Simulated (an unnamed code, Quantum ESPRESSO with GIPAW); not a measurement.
# Li2O: from the crystal structure to its NMR spectrum

Wanted: NMR shieldings for each site of Li2O.

Solid-state NMR of this phase has given these values. 6Li isotropic shift 2.8 ppm, in “The Effect of Disorder on Endogenous MAS-DNP: Study of Silicate Glasses and Crystals” (Thomas et al., J. Phys. Chem. C (2023); PMC10009812), quoting earlier work. Shifts are on the scales named with the reference lines below.

Program: Quantum ESPRESSO with GIPAW 8.0dev (patched build). Level of theory: DFT, PBE, plane-wave PAW (pslibrary 1.0.0 recipes), scalar-relativistic, GIPAW; a patched development version of the program. Results are calculated unless marked as measured.

## 1. Set-up

The structure is cubic, space group Fm-3m (No. 225). The conventional cell has a = 4.610 Å, b = 4.610 Å, c = 4.610 Å, α = 90.00°, β = 90.00°, γ = 90.00°. O has 8 Li at 2.00 Å nearest. Li has 4 O at 2.00 Å nearest. Farther neighbours and most contacts between anions are not listed.

The cell is an entry of the Crystallography Open Database.

## 2. The SCF step

GIPAW is a response on top of the ground state, so the wavefunctions come first. Their errors pass straight into the induced current, hence the tight threshold. No empty states are asked for: the response is solved without them. The mesh has a spacing of 0.40 Å⁻¹ at most. The PAW files were made with ld1.x from the pslibrary 1.0.0 recipes, with GIPAW reconstruction switched on.

Contents of scf.in:

```
&control
  calculation = 'scf'
  prefix = 'x'
  outdir = './tmp/'
  pseudo_dir = './'
/
&system
  ibrav = 0
  nat = 3
  ntyp = 2
  ecutwfc = 55
  ecutrho = 330
  nbnd = 6
/
&electrons
  conv_thr = 1.0d-10
  mixing_beta = 0.7
  electron_maxstep = 100
/
ATOMIC_SPECIES
  O 15.999 O.pbe-n-kjpaw_psl.1.0.0-gipaw.UPF
  Li 6.940 Li.pbe-sl-kjpaw_psl.1.0.0-gipaw.UPF
CELL_PARAMETERS angstrom
  0.00000000 2.30500000 2.30500000
  2.30500000 0.00000000 2.30500000
  2.30500000 2.30500000 0.00000000
ATOMIC_POSITIONS crystal
  O 0.00000000 0.00000000 0.00000000
  Li 0.75000000 0.75000000 0.75000000
  Li 0.25000000 0.25000000 0.25000000
K_POINTS automatic
  6 6 6 0 0 0
```

On the command line:

```bash
> mpirun -np 4 pw.x -nk 4 -in scf.in > scf.out
```

What it wrote:

```text
using ibrav=0 with symmetry is DISCOURAGED, use correct ibrav instead

     bravais-lattice index     =            0
     lattice parameter (alat)  =       6.1601  a.u.
     unit-cell volume          =     165.2873 (a.u.)^3
     number of atoms/cell      =            3
     number of atomic types    =            2
     number of electrons       =        12.00
     number of Kohn-Sham states=            6
     kinetic-energy cutoff     =      55.0000  Ry
     charge density cutoff     =     330.0000  Ry
     scf convergence threshold =      1.0E-10
     mixing beta               =       0.7000
     number of iterations used =            8  plain     mixing
     Exchange-correlation= SLA-PW-PBX-PBC
                           (   1   4   3   4   0   0   0)
[...]
O                 6.00    15.99900     O ( 1.00)
     Li                3.00     6.94000     Li( 1.00)

     48 Sym. Ops., with inversion, found
[...]
number of k points=    16
[...]
Dense  grid:    16625 G-vectors     FFT dimensions: (  36,  36,  36)

     Smooth grid:     9185 G-vectors     FFT dimensions: (  30,  30,  30)

     Check: negative core charge=   -0.000004

     Initial potential from superposition of free atoms

     starting charge      11.9908, renormalised to      12.0000
     Starting wfcs are   14 randomized atomic wfcs

     Self-consistent Calculation

     iteration #  1     ecut=    55.00 Ry     beta= 0.70
     Davidson diagonalization with overlap
     ethr =  1.00E-02,  avg # of iterations =  1.0

     total energy              =     -71.71374357 Ry
     estimated scf accuracy    <       0.52783099 Ry

     iteration #  2     ecut=    55.00 Ry     beta= 0.70
     Davidson diagonalization with overlap
     ethr =  4.40E-03,  avg # of iterations =  5.3

     total energy              =     -71.90644634 Ry
     estimated scf accuracy    <       0.60500687 Ry

     iteration #  3     ecut=    55.00 Ry     beta= 0.70
     Davidson diagonalization with overlap
     ethr =  4.40E-03,  avg # of iterations =  2.0

     total energy              =     -71.87908642 Ry
     estimated scf accuracy    <       0.11265236 Ry

[...]
c_bands:  1 eigenvalues not converged
[...]
total energy              =     -72.01658878 Ry
[...]
iteration # 52     ecut=    55.00 Ry     beta= 0.70
     Davidson diagonalization with overlap
     ethr =  2.95E-12,  avg # of iterations =  1.0

     total energy              =     -72.01658878 Ry
     estimated scf accuracy    <          2.2E-09 Ry

     iteration # 53     ecut=    55.00 Ry     beta= 0.70
     Davidson diagonalization with overlap
     ethr =  2.95E-12,  avg # of iterations =  6.1

     End of self-consistent calculation
     [one-electron energies left out]

!    total energy              =     -72.01658878 Ry
     total all-electron energy =      -180.863495 Ry
     estimated scf accuracy    <          1.1E-11 Ry

     The total energy is the sum of the following terms:
     one-electron contribution =     -26.43217069 Ry
     hartree contribution      =      16.09878118 Ry
     xc contribution           =     -14.97799490 Ry
     ewald contribution        =     -37.29920307 Ry
     one-center paw contrib.   =      -9.40600130 Ry

     convergence has been achieved in  53 iterations
[...]
JOB DONE.
```

It took 7.9 s on 4 MPI ranks of Arm Neoverse V1, shared host; peak memory 0.25 GiB.

It converged in 53 cycles to an estimated accuracy of 1e-11 Ry, on 16 irreducible k-points.

## 3. GIPAW: job nmr

The job finds the current that a weak uniform field induces (applied as a long wave, q_gipaw) and the field that this current makes at each nucleus. On atoms with p or d valence electrons much of the paramagnetic part arises close to the nucleus, where the PAW partial waves rebuild the true states. pawproj makes the reconstruction use the PAW data sets' own projectors.

Contents of nmr.in:

```
&inputgipaw
  job = 'nmr'
  prefix = 'x'
  tmp_dir = './tmp/'
  restart_mode = 'from_scratch'
  verbosity = 'low'
  q_gipaw = 0.01
  spline_ps = .true.
  conv_threshold = 1.0d-14
  use_nmr_macroscopic_shape = .false.
  pawproj(1) = .true.
  pawproj(2) = .true.
/
```

On the command line:

```bash
> mpirun -np 4 gipaw.x -in nmr.in > nmr.out
```

What it wrote:

```text
[banner, memory and clock lines left out]
[a note of our patched build left out]

     Parallelizing q-star over 1 images

     IMPORTANT: XC functional enforced from input :
     Exchange-correlation= PBE
                           (   1   4   3   4   0   0   0)
     Any further DFT definition will be discarded
     Please, verify this is what you really want

     Check: negative core charge=   -0.000004
[...]
alpha_pv=     85.8882 eV

     spline_ps is .false., expect some extrapolation errors

     q-space interpolation up to    66.00 Rydberg

     GIPAW job: nmr
     NMR macroscopic correction: no
[...]
Computing the magnetic susceptibility     isolve=0    ethr=  0.1000E-13
     Starting from scratch
     k-point #    1 of    16      pool #  1    cpu time:       0.4
[...]
End of magnetic susceptibility calculation

     f-sum rule (1st term):
            -9.3355         -0.0000          0.0000
            -0.0000         -9.3355          0.0000
            -0.0000          0.0000         -9.3355

     f-sum rule (2nd term):
            -0.0896         -0.0000         -0.0000
            -0.0000         -0.0896          0.0000
            -0.0000          0.0000         -0.0896

     f-sum rule (should be    -9.4241):
            -9.4251         -0.0000         -0.0000
            -0.0000         -9.4251          0.0000
            -0.0000          0.0000         -9.4251

[... susceptibilities left out ...]
     Contributions to the NMR chemical shifts: -------------------------------

     Macroscopic shape contribution in ppm:                    0.00
             0.0000          0.0000          0.0000
             0.0000          0.0000          0.0000
             0.0000          0.0000          0.0000

     Core contribution in ppm:

     Atom  1  O   pos: (  0.000000  0.000000  0.000000)  core sigma:         271.07
     Atom  2  Li  pos: (  1.060660  1.060660  1.060660)  core sigma:           0.00
     Atom  3  Li  pos: (  0.353553  0.353553  0.353553)  core sigma:           0.00

     Bare contribution in ppm:

     Atom  1  O   pos: (  0.000000  0.000000  0.000000)  bare sigma:          56.27
[...]
Atom  2  Li  pos: (  1.060660  1.060660  1.060660)  bare sigma:          11.73
[...]
Atom  3  Li  pos: (  0.353553  0.353553  0.353553)  bare sigma:          11.73
[...]
Diamagnetic contribution in ppm:

     Atom  1  O   pos: (  0.000000  0.000000  0.000000)  dia sigma:          17.46
[...]
Atom  2  Li  pos: (  1.060660  1.060660  1.060660)  dia sigma:          69.09
[...]
Atom  3  Li  pos: (  0.353553  0.353553  0.353553)  dia sigma:          69.09
[...]
Paramagnetic contribution in ppm:

     Atom  1  O   pos: (  0.000000  0.000000  0.000000)  para sigma:          72.91
[...]
Atom  2  Li  pos: (  1.060660  1.060660  1.060660)  para sigma:          -2.88
[...]
Atom  3  Li  pos: (  0.353553  0.353553  0.353553)  para sigma:          -2.88
[...]
Paramagnetic US occ-occ contribution in ppm:

     Atom  1  O   pos: (  0.000000  0.000000  0.000000)  para_oo sigma:          -0.46
[...]
Atom  2  Li  pos: (  1.060660  1.060660  1.060660)  para_oo sigma:          -0.01
[...]
Atom  3  Li  pos: (  0.353553  0.353553  0.353553)  para_oo sigma:          -0.01
[...]
Paramagnetic US L_R Q_R contribution in ppm:

     Atom  1  O   pos: (  0.000000  0.000000  0.000000)  para_lq sigma:        -212.91
[...]
Atom  2  Li  pos: (  1.060660  1.060660  1.060660)  para_lq sigma:          -0.35
[...]
Atom  3  Li  pos: (  0.353553  0.353553  0.353553)  para_lq sigma:          -0.35
[...]
Total NMR chemical shifts in ppm: ---------------------------------------
     (adopting the Simpson convention for anisotropy and asymmetry)-----------

     Atom  1  O   pos: (  0.000000  0.000000  0.000000)  Total sigma:         204.34
           204.3394         -0.0000         -0.0000
            -0.0000        204.3394         -0.0000
            -0.0000         -0.0000        204.3394

     O       1    anisotropy:     -0.00    eta:    0.0000
[...]
Atom  2  Li  pos: (  1.060660  1.060660  1.060660)  Total sigma:          77.58
            77.5793          0.0000          0.0000
             0.0000         77.5793         -0.0000
             0.0000         -0.0000         77.5793

     Li      2    anisotropy:     -0.00    eta:    0.0000
[...]
Atom  3  Li  pos: (  0.353553  0.353553  0.353553)  Total sigma:          77.58
[... its tensor is left out ...]
```

Run time: 24 s. Hardware: 4 MPI ranks; peak memory 0.2 GiB.

The f-sum rule is met to 0.0010 of 9.4 (0.01 %). Converged shieldings require that this miss be small, but a small miss does not prove them.

From the symmetric part of each tensor, with principal values σ11 ≤ σ22 ≤ σ33: σ_iso is their mean, the span is σ33 − σ11 and the skew 3(σ_iso − σ22)/span. (gipaw.x prints an anisotropy in another convention.)

```tsv
site	atom no.	atoms in cell	σ_iso (ppm)	span (ppm)	skew
O	1	1	204.3	0.0	-
Li	2	2	77.58	0.00	-
```

The macroscopic shape term is switched off. For a spherical sample the valence susceptibility of this run would add about 6 ppm to every site, a rough estimate, since the susceptibility converges slowly and lacks part of the PAW terms. Differences within the crystal don't depend on it, but shieldings of different compounds can't be compared to better than a few ppm without it.

O and Li sit on cubic site symmetry, where the tensor must be isotropic.

The quadrupolar nuclei (7Li and 17O) sit on sites where the field gradient vanishes by symmetry, so they have no quadrupolar coupling.

## 4. From shieldings to shifts

A shielding is counted from the bare nucleus and a shift from a reference compound, with the opposite sign. Here the reference is a mean over several measured solids, with the slope held at one.

Shifts follow from reference lines fitted to measured solids with this functional and these files. 7Li: δ = (88.36 − σ), zero at aqueous Li+, fitted to 4 measured values, from Li2S, LiBr, LiCl and LiF, with a scatter of 1.00 ppm r.m.s. (this compound left out), with σ taken with the shape term of a sphere (6.5 ppm here). Kinds of site that fitted badly were split off after the misses were seen, so the scatter is that of the points kept.

Covalently bonded atoms count as neighbours within 1.18 times the sum of their radii. Otherwise a cation's neighbours lie within 1.2 times its shortest bond (1.3 for large cations, each anion's radius taken off where they differ), and an anion's are the cations that count it.

```tsv
site	atom no.	atoms in cell	surroundings	bonds (Å)	δ_iso (ppm)
O	1	1	bound to Li8	1.996	-
Li	2	2	LiO4	1.996	4.32
```

Simulated spectrum, 7Li fast MAS, 9.4 T (155.6 MHz), lines broadened by 0.5 ppm; rigid lattice, with dipolar and J couplings and satellite transitions left out: a single narrow line at 4.33 ppm.

## 5. Cost against result

Each row names what was changed: another mesh tests the sampling of the zone; the other centring of the mesh tests the sampling; another cell volume at fixed fractional coordinates shows the pull of bond length; another functional shows how far the paramagnetic term hangs on the exchange-correlation form.

Changes of σ_iso (ppm) against the run above (PBE, cutoffs 55 and 330 Ry, mesh 6×6×6, 2.1 min). Times are CPU times of pw.x and gipaw.x together, on 4 MPI ranks of Arm Neoverse V1, shared host; on a shared host they are rough. A run is marked as doubtful where the f-sum miss passes 0.015 electrons, or that much for each three atoms in larger cells (with Tl, Pb, Hg, Bi or Sn a third of that, or a mesh spacing over 0.26 Å⁻¹), or where the susceptibility is unphysically large.

```tsv
run	CPU time	f-sum miss	O	Li
mesh 8×8×8	3.5 min	3.0e-4	+0.2	+0.00
mesh shifted	3.7 min	3.0e-4	+0.3	+0.00
volume × 0.960	2 min	0.0010	+2.5	-0.44
revPBE	2.2 min	0.0012	+7.1	+0.56
mesh 3×3×3 (marked)	44 s	0.11	-29.5	-0.26
```

The largest move is -29.5 ppm, on O, from mesh 3×3×3.

## 6. What goes wrong with a poor setting

For contrast, the same job on a spoilt input.

nmr.in: that of step 3 with these lines changed.

```diff
@@ -1,3 +1,3 @@
 &inputgipaw
-  job = 'nmr'
+  job = 'shielding'
   prefix = 'x'
```

What it wrote:

```text
[banner, memory and clock lines left out]
[a note of our patched build left out]

     Parallelizing q-star over 1 images

     IMPORTANT: XC functional enforced from input :
     Exchange-correlation= PBE
                           (   1   4   3   4   0   0   0)
     Any further DFT definition will be discarded
     Please, verify this is what you really want

     Check: negative core charge=   -0.000004
[...]
alpha_pv=     85.8882 eV

     spline_ps is .false., expect some extrapolation errors

     q-space interpolation up to    66.00 Rydberg

     GIPAW job: shielding

     Error in routine gipaw_main:
     wrong or undefined job in input

     stopping ...
```

The job ended after 0.84 s (4 MPI ranks; peak memory 0.19 GiB).

The program stopped with an error: Error in routine gipaw_main: wrong or undefined job in input. The fault: an unknown job. 

## 7. Against experiment

```tsv
quantity	site	measured	calculated	difference
6Li isotropic shift (ppm)	Li	2.8	4.32	+1.52
```

## 8. Outcome

```yaml
7li_shift: 4.32 ppm
17o_shielding_without_shape_term: 204.3 ppm
```

**Reading.** 7Li has one site (LiO4), with isotropic shift 4.32 ppm. Verdict on the shifts: 7Li good, missed by 1.6 ppm at most, 1.5 times the scatter of its line. Going to mesh 8×8×8 changes no isotropic shielding by more than 0.25 ppm, so the main run is converged in that respect. A higher cutoff was not carried through on these files. The largest change with the functional is 7.1 ppm in absolute shielding; part of that drops out once each functional has its own reference line. This build of gipaw.x prints that it is not audited and that its numbers are no references by themselves. It also reports spline_ps as false although the input sets it; why was not traced. pw.x warned of eigenvalues not converged in some cycles of 6 ground-state runs, which then met the threshold.

[Banner, clock, file and message-heading lines were taken out of the pw.x and gipaw.x logs.]

[Logs are printed without paths, hosts, clocks, repeated set-up lines and the standing remarks that a program may print on its own settings, such as how far it seeks lower states.]

[Hosts, paths, dates, database ids (printed as entryN), source tags and the programs' standing remarks are cut or masked in the printed files.]

[Where no reference line passes its bar on scatter, no shift is given, so a measured shift of this compound may stand uncompared.]
